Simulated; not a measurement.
# Calculated records

```yaml
crystal:
  lattice:
    - [3.309, 0.0, 0.0]
    - [-1.6545, 2.8656780611, 0.0]
    - [0.0, 0.0, 5.2733]
  atoms:
    - { symbol: Sc, position: [0.3333333333, 0.6666666667, 0.25] }
    - { symbol: Sc, position: [0.6666666667, 0.3333333333, 0.75] }
basis:
  ecutwfc: 500
  xc_grid: 2
hamiltonian:
  xc: r2scan
  pseudopotentials: { kind: paw, paw: { folder: soft_1 } }
kpoints:
  mp_grid: { grid: [13, 13, 8] }
scf:
  occupations: { method: fermi_dirac, width: 0.05 }
  max_iter: 150
output:
  forces: true
  stress: true
relax:
  f_tol: 0.01
  max_steps: 60
  cell: {}
checkpoint:
  write: "../Sc.r2scan.run"
  compress: false
  write_wavefunctions: false
  write_every: 100000
# title: Sc (hcp) as a reference phase
# method: plane-wave PAW DFT, r2SCAN; relaxation of a reference phase for chemical potentials; PAW set soft_1
# program: unnamed code
# settings: cutoff 500 eV, 13×13×8 k-mesh, smearing width 0.05 eV, PAW set soft 1
# cost: 1 run, 5.1 s in all on 8 threads of Arm Neoverse V2, shared host (the runs of this entry)
# volume per atom, start and end: 25.00 and 24.97 Å³
# cell vectors at the end, lengths: 3.331, 3.331, 5.197 Å
```

[Logs are printed without paths, hosts, clocks, repeated set-up lines and the standing remarks that a program may print on its own settings, such as how far it seeks lower states.]

[Hosts, paths, dates, database ids (printed as entryN), source tags and the programs' standing remarks are cut or masked in the printed files.]
